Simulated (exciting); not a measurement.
Two BSE runs for the Cl L₂,₃ edge of Sr2NCl, space group R-3m. Run A: exciting, all-electron LAPW+lo, LDA, exchange and screened direct term (singlet BSE), 3×3×3 shifted k points, 42 conduction bands, |G+q| up to 3 bohr⁻¹ (2.5 in the exchange term), full RPA screening with nempty = 71, Lorentzian half width 0.45 eV. Run B has a fault in its input.

Energy from the Kohn–Sham onset, core level to the lowest empty state found on the meshes used; one zero for both, scaled to A's maximum:

```tsv
E (eV)	A	B
-5.5	0.01	0.02
-5.0	0.02	0.02
-4.5	0.02	0.02
-4.0	0.02	0.03
-3.5	0.03	0.04
-3.0	0.03	0.04
-2.5	0.04	0.06
-2.0	0.06	0.09
-1.5	0.09	0.16
-1.0	0.19	0.35
-0.5	0.32	0.42
0.0	0.31	0.47
0.5	0.37	0.64
1.0	0.52	0.90
1.5	0.65	0.77
2.0	0.56	0.62
2.5	0.46	0.63
3.0	0.49	0.64
3.5	0.50	0.57
4.0	0.42	0.54
4.5	0.42	0.61
5.0	0.47	0.76
5.5	0.59	0.94
6.0	0.73	0.97
6.5	0.82	0.91
7.0	0.86	0.88
7.5	0.83	0.86
8.0	0.81	0.87
8.5	0.84	0.95
9.0	0.94	1.01
9.5	1.00	0.86
10.0	0.93	0.81
10.5	0.88	0.82
11.0	0.89	0.73
11.5	0.85	0.66
12.0	0.81	0.63
12.5	0.74	0.57
13.0	0.65	0.50
13.5	0.63	0.51
14.0	0.62	0.49
14.5	0.56	0.45
15.0	0.50	0.41
15.5	0.51	0.42
16.0	0.48	0.39
16.5	0.46	0.39
17.0	0.48	0.41
17.5	0.47	0.40
18.0	0.47	0.41
18.5	0.51	0.44
19.0	0.53	0.45
19.5	0.55	0.46
20.0	0.59	0.48
20.5	0.58	0.45
```

Question: What most likely went wrong in run B?

Far too few empty states in the screening (empty states in the screening from 71 to 8). Against run A the r.m.s. difference is 24 %. The highest maximum lies at 8.8 eV (1.03), against 9.4 eV (1.00). The first bright state moves from -0.69 to -0.95 eV. Too few states underscreen, so the attraction is too strong. Other settings could leave a like mark; this is the change that was made.

Wall times in the study that this comes from, which may hold more runs than are used here (exciting, LDA, LAPW, Sr2NCl, 4 atoms, k-mesh 3×3×3), all on 4 MPI ranks of Arm Neoverse V2, shared host:

| run | empty bands | runs | wall time |
| --- | --- | --- | --- |
| SCF | – | 2 | 22 s each |
| core-level BSE | 42 | 1 | 27 min |
| core-level BSE, from stored matrix elements (altered settings) | 42 | 1 | 12 min |

Each time is that of one step. Some steps read the files of earlier runs, which need not all be listed here.

[Banner, clock and machine lines of the logs are left out without a mark of their own.]

[Logs are printed without paths, hosts, clocks, repeated set-up lines and the standing remarks that a program may print on its own settings, such as how far it seeks lower states.]

[Hosts, paths, dates, database ids (printed as entryN), source tags and the programs' standing remarks are cut or masked in the printed files.]
